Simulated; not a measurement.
# Calculated records

**Gaps and forces of glassy CaAl2SiO6 (160 atoms) up the ladder of functionals**

The cell holds 160 atoms: 32 Al, 16 Ca, 96 O and 16 Si. Its edges and angles: a = 12.599 Å, b = 12.599 Å, c = 12.599 Å, α = 90.0°, β = 90.0°, γ = 90.0°. 160 atoms (32 Al, 16 Ca, 96 O, 16 Si) placed at random at 2.9 g/cm^3, melted at 4500 K for 20 ps at fixed volume with the Morse and Coulomb pair potential with partial charges (Pedone, Malavasi, Menziani, Cormack and Segre, J. Phys. Chem. B 110, 11780 (2006)). Quenched from 4500 K to 300 K at 20 K/ps and fixed volume, held 5 ps.

```
method                                           : Kohn-Sham DFT, PBE, PAW (set soft_2), plane waves (and 6 further levels or steps)
program                                          : unnamed code
settings of one run                              : cutoff 420 eV, 1×1×1 k-mesh, Fermi-Dirac occupations, smearing width 0.025 eV, threads 6, repeats 1×1×1, PAW set soft 2
cost                                             : 8 runs, 5.4 min in all on 1 × NVIDIA H100 80GB HBM3 with 6 threads of AMD EPYC 7R13 (Zen 3), shared host (the runs of this entry)
notes                                            : One k-point samples the zone, so gaps and level spacings can miss the band edges. Between filled and empty levels lie 3.13 eV (at Γ alone); a semilocal functional tends to put such gaps too low. In a disordered cell it changes from sample to sample, and tail or defect levels can set it. The pressure of 5.5 GPa is that of one thermal frame, in which the classical model’s bond lengths enter as well as the volume, without the kinetic term. Only the Γ point is sampled, in a cell whose shortest periodic width is 13 Å.
free energy per atom                             : -694.5477 eV/atom
pressure                                         : 5.523 GPa
r.m.s. force component                           : 1.234 eV/Å
spacing of highest filled and lowest empty level : 3.131 eV
wall time of the 8 DFT runs                      : 5.4 min
```

In order of size, the gap is 2.96 eV (LDA), 3.04 eV (PBEsol), 3.13 eV (PBE), 3.64 eV (r2SCAN), 4.67 eV (HSE06), 5.05 eV (B3LYP) and 5.42 eV (PBE0). Scf.occupations.method = "tetrahedron" and scf.occupations.width removed had no effect here: forces stay within 0.002 meV/Å and the energy within 0.002 meV/atom.

### Gaps and forces of glassy CaAl2Si2O8 (156 atoms) up the ladder of functionals

The cell holds 156 atoms: 24 Al, 12 Ca, 96 O and 24 Si. Its edges and angles: a = 12.697 Å, b = 12.697 Å, c = 12.697 Å, α = 90.0°, β = 90.0°, γ = 90.0°. 156 atoms (24 Al, 12 Ca, 96 O, 24 Si) placed at random at 2.71 g/cm^3, melted at 4500 K for 20 ps at fixed volume with the Morse and Coulomb pair potential with partial charges (Pedone, Malavasi, Menziani, Cormack and Segre, J. Phys. Chem. B 110, 11780 (2006)). Quenched from 4500 K to 300 K at 20 K/ps and fixed volume, held 5 ps. The density is a measured one.

```
method                                           : Kohn-Sham DFT, PBE, PAW (set soft_2), plane waves (and 6 further levels or steps)
program                                          : unnamed code
settings of one run                              : cutoff 420 eV, 1×1×1 k-mesh, fixed occupations, threads 6, repeats 1×1×1, PAW set soft 2
notes                                            : One k-point samples the zone, so gaps and level spacings can miss the band edges. The highest filled and lowest empty levels differ by 3.44 eV (at Γ alone); a semilocal functional tends to put such gaps too low. In a disordered cell it changes from sample to sample, and tail or defect levels can set it. The pressure of 4.5 GPa is that of one thermal frame, in which the classical model’s bond lengths enter as well as the volume, without the kinetic term. Only the Γ point is sampled, in a cell whose shortest periodic width is 13 Å.
free energy per atom                             : -670.6926 eV/atom
pressure                                         : 4.486 GPa
r.m.s. force component                           : 1.256 eV/Å
spacing of highest filled and lowest empty level : 3.441 eV
wall time of the 7 DFT runs                      : 4.7 min
```

In order of size, the gap is 3.28 eV (LDA), 3.37 eV (PBEsol), 3.44 eV (PBE), 3.98 eV (r2SCAN), 5.00 eV (HSE06), 5.34 eV (B3LYP) and 5.75 eV (PBE0). Among the changes of functional, dispersion, potentials or spin set against this reference, functional PBE0 moves the forces most, by 159 meV/Å r.m.s. (13 %).

Measured cost of this study's runs, whether or not they are used above (SCF and DOS, CaAl2Si2O8, 156 atoms, k-mesh 1×1×1), all on 1 × NVIDIA H100 80GB HBM3 with 6 threads of AMD EPYC 7R13 (Zen 3), shared host:

| level | cutoff | wall time |
| --- | --- | --- |
| PBE | 420 eV | 4.3 s |
| HSE06 | 420 eV | 83 s |
| r2SCAN | 500 eV | 6.5 s |
| LDA | 420 eV | 3.8 s |
| PBE0 | 420 eV | 87 s |
| PBEsol | 420 eV | 4.4 s |
| B3LYP | 420 eV | 90 s |

[Logs are printed without paths, hosts, clocks, repeated set-up lines and the standing remarks that a program may print on its own settings, such as how far it seeks lower states.]

[Hosts, paths, dates, database ids (printed as entryN), source tags and the programs' standing remarks are cut or masked in the printed files.]
